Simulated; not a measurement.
**BaZrO3 (Pm-3m): a many-body input that goes wrong, and its mend**

Aim: the G0W0 gap of BaZrO3 (Pm-3m). The first input has a fault.

Program: an electronic-structure code. Level of theory: G0W0 on PBE, plane waves, PAW. Results are calculated unless marked as measured.

### 1. Set-up

The structure is cubic, space group Pm-3m (No. 221). The conventional cell has a = 4.191 Å, b = 4.191 Å, c = 4.191 Å, α = 90.00°, β = 90.00°, γ = 90.00°. Nearest to Ba lie 12 O at 2.96 Å. Zr has 6 O at 2.10 Å nearest. O has 2 Zr at 2.10 Å and 4 Ba at 2.96 Å nearest. Farther neighbours and most contacts between anions are not listed.

The cell and positions come from the Crystallography Open Database and are kept as given unless a step says otherwise. Spin-orbit coupling is left out unless a step names it. The default PAW set here is soft_2. Its files were made with PBE.

### 2. First try

input.yaml reads:

```yaml
crystal:
  lattice:
    - [4.19134, 0.0, 0.0]
    - [0.0, 4.19134, 0.0]
    - [0.0, 0.0, 4.19134]
  atoms:
    - { symbol: Ba, position: [0.0, 0.0, 0.0] }
    - { symbol: Zr, position: [0.5, 0.5, 0.5] }
    - { symbol: O, position: [0.0, 0.5, 0.5] }
    - { symbol: O, position: [0.5, 0.0, 0.5] }
    - { symbol: O, position: [0.5, 0.5, 0.0] }
kpoints:
  mp_grid: { grid: [4, 4, 4] }
hamiltonian:
  xc: pbe
scf:
  occupations: { method: fixed }
gw:
  n_empty_bands: 77
  ecut_chi: 60
  qp_bands: [v2, c2]
  qp_kpoints: band_edges
  screening: { model: ppm }
```

Run with:

```bash
> dft run input.yaml --threads 3 --pin off --max-ram 64512MiB --backend cuda --events-out ev --progress --plain --runs-dir out --devices 1 --max-vram 24GiB  # rebuilt from the run's record
```

Numbers of over 12 decimals in the logs are rounded to 6 here.

The program printed:

```text
Error: YAML parse error: error: line 23 column 23: unknown variant `ppm`, expected one of godby_needs, contour_deformation
  --> <input>:23:23
   |
21 |   qp_bands: [v2, c2]
22 |   qp_kpoints: band_edges
23 |   screening: { model: ppm }
   |                       ^ unknown variant `ppm`, expected one of godby_needs, contour_deformation
```

The job ended after 0.02 s (3 threads of AMD EPYC 7R13 (Zen 3), shared host; peak memory 0.05 GiB).

**What went wrong?**

The program refused the input before any cycle.

The program's message: “Error: YAML parse error: error: line 23 column 23: unknown variant `ppm`, expected one of godby_needs, contour_deformation”

The fault: unknown screening model. The program knows two models, a plasmon pole and contour deformation.

### 3. A better input

G0W0 replaces the xc potential by the self-energy, built once from these orbitals. Only a window of levels is corrected, while the sums run over the empty bands that the input names.

Edit input.yaml of step 2 so:

```diff
@@ -18,6 +18,6 @@
 gw:
-  n_empty_bands: 77
-  ecut_chi: 60
+  n_empty_bands: 167
+  ecut_chi: 100.0
   qp_bands: [v2, c2]
   qp_kpoints: band_edges
-  screening: { model: ppm }
+  screening: { model: contour_deformation }
```

The program printed:

```text
GPUs: using 1 of 1 available (devices: 1).
[...]
device memory: the entry about to start is reckoned to put 0.6 GiB on a device that reports 69.6 GiB free (of which the cap on the GPU budget leaves the run 24.0 GiB)
GPU FFT provider: cuFFT
GPU libraries: cuBLAS 13.8.1, cuFFT 12.4.0, cuSOLVER 12.3.2
Crystal: 5 atoms, lattice volume = 73.631 Å³
Basis set: ecut = 420 eV, 1419 PW (Γ)
Bands: 25, of which v1, the nominal top of the filled ones, is band 20 counted from 1 (19 counted from 0)
Symmetry: 48 space group operations
[...]
k-points: 10 of 64
[...]
GPU buffer pool allocated for 27000 grid points (all kernels)
GPU transforms: local potential and band sums: pruned to the plane-wave sphere, on 30×30×30
[...]
SCF iter   1: F=—  HF=-11844.660327 eV  |F-HF|=—  |Δ(HF+E_count)|=         —  Δρ=6.78e-4  dr2=9.52e-5  ethr=1.77e-3  ⟨swp⟩=4.1  Hψ=1090  notcnv=0  defer=22
[...]
0    19      9.6370   -26.4403     4.7252   -21.2626  0.7552     9.1817     9.1844  root
     0    20      9.6370   -26.4403     4.7252   -21.2626  0.7552     9.1817     9.1844  root
     0    21     13.0668    -9.5629    -4.6778   -15.1695  0.8137    14.0042    13.9957  root
     0    22     13.0668    -9.5629    -4.6778   -15.1695  0.8137    14.0042    13.9957  root
     1    19      9.4899   -26.4630     4.7470   -21.2396  0.7558     9.0105     9.0135  root
     1    20      9.4899   -26.4630     4.7470   -21.2396  0.7558     9.0105     9.0135  root
     1    21     13.2353    -9.7662    -4.7778   -15.5204  0.8112    14.2216    14.2117  root
     1    22     14.2512   -11.1355    -4.7012   -16.9231  0.7965    15.3516    15.3376  root
[...]
9    19      9.8328   -25.4957     4.6410   -20.4220  0.7483     9.3976     9.4001  root
     9    20      9.8328   -25.4957     4.6410   -20.4220  0.7483     9.3976     9.4001  root
     9    21     15.9012    -7.5861    -4.3064   -12.6896  0.8282    16.7044    16.6983  root
     9    22     15.9012    -7.5861    -4.3064   -12.6896  0.8282    16.7044    16.6983  root
[key lines of the parts left out:]
SCF converged after 6 iterations
Free energy (F): -11844.660692 eV
Fermi energy:    9.832809 eV
```

Elapsed: 5.4 s, on 1 × NVIDIA H100 80GB HBM3 (shared by 3 runs) with 3 threads; peak memory 1.2 GiB.

Reading the cycles: dr2 is the Hartree energy of the density residual (eV), the measure of convergence; HF is the Harris–Foulkes estimate of the energy, which meets the free energy F at convergence.

Numbers from this step:

- bands summed: 187
- RPA ε∞ on this mesh (eigenvalues): 4.751, 4.751, 4.751
- plane waves in the screening matrix: 171
- q-points in the mesh: 64
- G0W0 gap on the mesh: 4.596 eV
- k of the valence top: -0.5, -0.5, -0.5
- k of the conduction bottom: 0, 0, 0
- starting gap on the mesh: 3.234 eV
- Z at the valence top: 0.7483
- Z at the conduction bottom: 0.8137
- least direct G0W0 gap on the computed points: 4.811 eV

The gap on the mesh goes from 3.23 eV to 4.60 eV, a correction of +1.36 eV. Between the two edge states, bare exchange in place of the xc potential would open the gap by 10.68 eV, and correlation takes back 9.32 eV.

### 4. What came out

```yaml
first_try: refused after 0.02 s
better_run: G0W0 gap on the mesh 4.60 eV (4×4×4 mesh, 167 empty bands, screening to 100 eV)
```

**Reading.** The second run differs in: empty bands, screening cutoff (eV) and frequency model. Bands and cutoff are finite, so the gap is not at the basis limit. The miss can reach some tenths of an eV and take either sign; the mesh is an error of its own. The 4×4×4 mesh is coarse for this cell (its supercell is 17 Å along the shortest edge). The RPA ε∞ on it, from the PBE start, is 4.75; such meshes misread the long-range screening, most where the gap is narrow. This is the ideal cubic cell; many perovskites, halides above all, are cubic only on average, and local tilts or off-centring can widen the gap. The many-body steps are scalar-relativistic: spin-orbit coupling is not in them.

[Paths, hosts, dates, memory and timing lines, banners, echoed tables and standing remarks are left out of the program output.]

[Logs are printed without paths, hosts, clocks, repeated set-up lines and the standing remarks that a program may print on its own settings, such as how far it seeks lower states.]

[Runs of the session that timed out or met a known fault of the program may be left out.]

[Cells called generated may have been cut or substituted from an entry of the Crystallography Open Database or the Materials Project.]

[Hosts, paths, dates, database ids (printed as entryN), source tags and the programs' standing remarks are cut or masked in the printed files.]
